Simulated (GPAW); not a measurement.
# A resonance of the S K edge of CdS (Hawleyite, F-43m) against bond length

The cell was scaled uniformly, with the atoms at fixed fractional places, and the S K spectrum of atom 2 (4 Cd at 2.53 Å (tetrahedral, site symmetry -43m) at V × 1) was computed each time (GPAW, PBE, full core hole (charged cell), 8-atom cell with 5.8 Å between holes, 4×4×4 k points, dipole transitions, Gaussian full width 0.9 eV up to 4 eV, rising linearly to 3.5 eV at 25 eV). One of the maxima over 12 eV that can be followed through the series is drawn at random; its energy counts from each run's own zero, the lowest empty level, and is refined by a parabola through three grid points.

| volume | nearest distance R (Å) | maximum (eV) |
| --- | --- | --- |
| V × 0.94 | 2.474 | 14.69 |
| V × 0.97 | 2.500 | 14.53 |
| V × 1 | 2.526 | 14.38 |
| V × 1.03 | 2.551 | ? |
| V × 1.06 | 2.575 | 14.11 |

**Question.** A scattering resonance should follow E = a + b/R². Fit this to the given rows and predict the maximum at V × 1.03.

With x = 1/R²: 0.16338, 0.16000, 0.15672 and 0.15082 Å⁻², mean 0.15773; the mean of E is 14.428 eV. Σ(x − x̄)(E − Ē) = 0.003958 and Σ(x − x̄)² = 8.584e-05, so b = 46.1 eV Å² and a = 14.428 − 46.1 × 0.15773 = 7.16 eV. The line passes the given rows within 0.00 eV. At R = 2.551 Å, x = 0.15367 and E = 14.24 eV. The run gives 14.24 eV: the interpolation misses by +0.00 eV, against a total move of 0.58 eV over the series. The offset a shouldn't be read as the rule's energy origin: the zero itself moves with volume. Over so small a range of R any smooth trend fits this form. The holes are only 5.8 Å apart, so the shape is probably not converged with cell size; no larger cell was run here. The mesh is coarse (0.27 Å⁻¹ between points), so small maxima may be mesh ripples.

Measured cost of this study's runs, whether or not they are used above (GPAW, PBE, CdS, cutoff 430 eV), all on 4 MPI ranks of Arm Neoverse V1, shared host:

| run | atoms | k-mesh | spectrum's k-mesh | empty bands | core hole | wall time |
| --- | --- | --- | --- | --- | --- | --- |
| SCF | 2 | 7×7×7 | – | – | – | 3.7 s |
| core-level spectrum | 8 | 3×3×3 | 4×4×4 | 121 | FCH | 54 s |
| core-level spectrum | 8 | 3×3×3 | 4×4×4 | 114 | FCH | 50 s |
| core-level spectrum | 8 | 3×3×3 | 4×4×4 | 117 | FCH | 52 s |
| core-level spectrum | 8 | 3×3×3 | 4×4×4 | 124 | FCH | 60 s |
| core-level spectrum | 8 | 3×3×3 | 4×4×4 | 128 | FCH | 62 s |

[Hosts, paths, dates, database ids (printed as entryN), source tags and the programs' standing remarks are cut or masked in the printed files.]

[Lists of maxima count a maximum above −3 eV only where it reaches 4 % of the highest in the window and stands out from its surroundings by 2 % of it (1.5 % where it reaches 55 %); shoulders and weaker maxima are passed over, and of the rest the first, up to two pre-edge ones and the few strongest are named.]
